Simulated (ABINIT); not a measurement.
# K2S (Fm-3m): one start, several treatments of the self-energy, part 3 of 3

Wanted: the gap of K2S (Fm-3m) under several approximations, with cost.

ABINIT 10.8.3.22 (patched build); LDA and many-body steps on it, plane waves. Known limits of the many-body steps: not at the basis limit; coarse k mesh.

So far. Step 10 (One-shot Hartree-Fock): Against G0W0 in ABINIT (2×2×2 mesh, 88 bands, screening to 122.5 eV, Godby-Needs plasmon pole), the gap moves by +5.272 eV. Step 12 (G0W0, contour deformation): Against G0W0 in ABINIT (2×2×2 mesh, 88 bands, screening to 122.5 eV, Godby-Needs plasmon pole), the gap moves by −0.142 eV.

## (13) Screening, 2×2×2 mesh, 88 bands, screening to 122.5 eV

This step: RPA screening on LDA, plane waves, norm-conserving pseudopotentials.

Contents of run.abi:

```
acell 3*1.0 Angstrom
rprim 
  -0.000000000000 3.695500000000 3.695500000000
  3.695500000000 -0.000000000000 3.695500000000
  3.695500000000 3.695500000000 -0.000000000000
ntypat 2
znucl 19 16
natom 3
typat 1 1 2
xred 
  0.250000000000 0.250000000000 0.250000000000
  0.750000000000 0.750000000000 0.750000000000
  0.000000000000 0.000000000000 0.000000000000
pp_dirpath "pseudos"
pseudos "K.upf, S.upf"
ecut 32
ngkpt 2 2 2
nshiftk 1
shiftk 0 0 0
kptopt 1
chksymbreak 0
istwfk *1
occopt 1
irdwfk 1
optdriver 3
nband 88
ecuteps 4.5
inclvkb 2
awtr 1
symchi 1
gwcalctyp 1
nfreqre 0
nfreqim 16
indata_prefix "in"
outdata_prefix "out"
tmpdata_prefix "tmp"
```

Command:

```bash
> abinit run.abi > log
```

Numbers of over 12 decimals in the logs are rounded to 6 here.

Log:

```text
.Version 10.8.3.22 of ABINIT. v10.8.2 released Aug 2026.

 Symmetries : space group Fm -3 m (#225); Bravais cF (face-center cubic)
[... echo of the input left out ...]
== DATASET  1 ==================================================================
-   mpi_nproc: 1, omp_nthreads: -1 (-1 if OMP is not activated)

--- !DatasetInfo
iteration_state: {dtset: 1, }
dimensions: {natom: 3, nkpt: 3, mband: 88, nsppol: 1, nspinor: 1, nspden: 1, mpw: 5961, }
cutoff_energies: {ecut:  32.0, pawecutdg:  -1.0, }
[...]
No. of calculated frequencies >  15, stop printing
 For q-point:  0.000010 0.000020 0.000030
  dielectric constant =   3.8567
  dielectric constant without local fields =   4.6950

  Average fulfillment of the sum rule on Im[epsilon] for q-point    1 :     59.15  [%]
[... wings left out ...]
  q-point number  2        q = ( 0.500000, 0.000000, 0.000000) [r.l.u.]
--------------------------------------------------------------------------------
[... chi0 elements left out ...]
  [... further frequencies ...]

 No. of calculated frequencies >  15, stop printing
  Average fulfillment of the sum rule on Im[epsilon] for q-point    2 :     65.67  [%]

 [... 1 further q-points ...]
```

Run time: 29 s. Hardware: 1 MPI rank of Arm Neoverse V2, shared host; peak memory 0.34 GiB.

Numbers from this step:

| Item | Value |
| --- | --- |
| ε∞ with local fields, on this mesh, along the program's q direction | 3.857 |
| the same without local fields | 4.695 |
| plasma frequency | 18.11 eV |
| plane waves in the screening matrix | 331 |

## (14) G0W0, analytic continuation

This step: G0W0 on LDA, plane waves, norm-conserving pseudopotentials.

run.abi: that of step 13 with these lines changed.

```diff
@@ -24,11 +24,18 @@
 irdwfk 1
-optdriver 3
+optdriver 4
 nband 88
+gwcalctyp 1
+ecutsigx 32
+symsigma 1
+nkptgw 2
+kptgw 
+  0.5000000000 0.5000000000 0.0000000000
+  0.0000000000 0.0000000000 0.0000000000
+bdgw 
+  11 14
+  10 15
 ecuteps 4.5
-inclvkb 2
-awtr 1
-symchi 1
-gwcalctyp 1
-nfreqre 0
-nfreqim 16
+irdscr 1
+nomegasi 12
+omegasimax 25 eV
 indata_prefix "in"
```

Command:

```bash
> abinit run.abi > log
```

Log:

```text
.Version 10.8.3.22 of ABINIT. v10.8.2 released Aug 2026.

 Symmetries : space group Fm -3 m (#225); Bravais cF (face-center cubic)
[... echo of the input left out ...]
== DATASET  1 ==================================================================
-   mpi_nproc: 1, omp_nthreads: -1 (-1 if OMP is not activated)

--- !DatasetInfo
iteration_state: {dtset: 1, }
dimensions: {natom: 3, nkpt: 3, mband: 88, nsppol: 1, nspinor: 1, nspden: 1, mpw: 5961, }
cutoff_energies: {ecut:  32.0, pawecutdg:  -1.0, }
[...]
Band     E0 <VxcDFT>   SigX SigC(E0)      Z dSigC/dE  Sig(E)    E-E0       E
[...]
15   4.214  -9.293  -4.021  -2.949   0.841  -0.182  -7.366   1.927   6.141
       15   0.000   0.000   0.000  -0.156  -0.064  -0.090  -0.341  -0.341  -0.341

== END DATASET(S) ==============================================================
================================================================================

 -outvars: echo values of variables after computation  --------
           etotal      0.0000000000E+00
            nband          88
             nkpt           3
          spgroup         225
 [... the other variables as echoed above ...]

 Calculation completed.
```

It took 18 s on 1 MPI rank; peak memory 0.45 GiB.

This step gave:

```yaml
g0w0_gap_on_the_points_computed: 3.657 eV
starting_gap_on_the_mesh: 2.119 eV
k_of_the_valence_top: 0.5, 0.5, 0
k_of_the_conduction_bottom: 0, 0, 0
least_direct_g0w0_gap_on_the_computed_points: 3.84 eV
```

Against G0W0 in ABINIT (2×2×2 mesh, 88 bands, screening to 122.5 eV, Godby-Needs plasmon pole), the gap moves by −0.126 eV.

## (15) The runs together

Times are wall times on 1 MPI rank of Arm Neoverse V2, shared host, good to a factor of about two. A run's time includes the screening step that it read.

```
                                     run   mesh  bands  screening cutoff (eV)  DFT gap (eV)  gap on the mesh (eV)  direct (eV)  ε∞ used   time
          G0W0, Godby-Needs plasmon pole  2×2×2     88                  122.5         2.119                 3.783        3.955     3.86   30 s
      G0W0, Hybertsen-Louie plasmon pole  2×2×2     88                  122.5         2.119                 3.920        4.105     3.86   29 s
G0W0, von der Linden-Horsch plasmon pole  2×2×2     88                  122.5         2.119                 3.917        4.104     3.86   22 s
          G0W0, Engel-Farid plasmon pole  2×2×2     88                  122.5         2.119                 3.822        3.995     3.86   22 s
                            one-shot SEX  2×2×2     88                  122.5         2.119                 1.726        2.090     3.86   17 s
                         one-shot COHSEX  2×2×2     88                  122.5         2.119                 5.258        5.398     3.86   17 s
                   one-shot Hartree-Fock  2×2×2      -                      -         2.119                 9.055        9.195        -  2.7 s
               G0W0, contour deformation  2×2×2     88                  122.5         2.119                 3.641        3.807     3.87   31 s
             G0W0, analytic continuation  2×2×2     88                  122.5         2.119                 3.657        3.840     3.86   46 s
```

## (16) Summary of results

| Item | Value |
| --- | --- |
| G0W0, Godby-Needs plasmon pole | 3.783 eV |
| G0W0, Hybertsen-Louie plasmon pole | 3.920 eV |
| G0W0, von der Linden-Horsch plasmon pole | 3.917 eV |
| G0W0, Engel-Farid plasmon pole | 3.822 eV |
| one-shot SEX | 1.726 eV |
| one-shot COHSEX | 5.258 eV |
| one-shot Hartree-Fock | 9.055 eV |
| G0W0, contour deformation | 3.641 eV |
| G0W0, analytic continuation | 3.657 eV |
| known limits | not at the basis limit; coarse k mesh |

G0W0, Hybertsen-Louie plasmon pole: +0.137 eV against G0W0, Godby-Needs plasmon pole. G0W0, von der Linden-Horsch plasmon pole: +0.134 eV against G0W0, Godby-Needs plasmon pole. G0W0, Engel-Farid plasmon pole: +0.039 eV against G0W0, Godby-Needs plasmon pole. One-shot SEX: −2.057 eV against G0W0, Godby-Needs plasmon pole. One-shot COHSEX: +1.475 eV against G0W0, Godby-Needs plasmon pole. One-shot Hartree-Fock: +5.272 eV against G0W0, Godby-Needs plasmon pole. G0W0, contour deformation: −0.142 eV against G0W0, Godby-Needs plasmon pole. G0W0, analytic continuation: −0.126 eV against G0W0, Godby-Needs plasmon pole. Bare exchange alone opens the gap to 9.05 eV; against G0W0, correlation takes back 5.27 eV. Static COHSEX lies above G0W0: it lacks the factor Z and overstates the Coulomb hole of the filled states. Bands and cutoff are finite, so the gap is not at the basis limit. The miss can reach some tenths of an eV and take either sign; the mesh is an error of its own. In the G0W0 runs levels were corrected at 2 k points alone, so a gap called «on the mesh» is the least over those, and an edge elsewhere would be missed. The 2×2×2 mesh is coarse for this cell, which bears on the long-range parts of exchange and screening.

[Paths, hosts, dates, memory and timing lines, banners, echoed tables and standing remarks are left out of the program output.]

[Logs are printed without paths, hosts, clocks, repeated set-up lines and the standing remarks that a program may print on its own settings, such as how far it seeks lower states.]

[Runs of the session that timed out or met a known fault of the program may be left out.]

[Hosts, paths, dates, database ids (printed as entryN), source tags and the programs' standing remarks are cut or masked in the printed files.]

[G0W0 gaps are taken among the corrected bands and points alone; a level outside them can change the order at an edge.]

[Where the unnamed code stands beside ABINIT at settings called matched, ABINIT's density can come from a denser mesh and the files from another edition; pairs whose starting gaps differed by over 0.03 eV were left out, so agreement reads better than it is.]
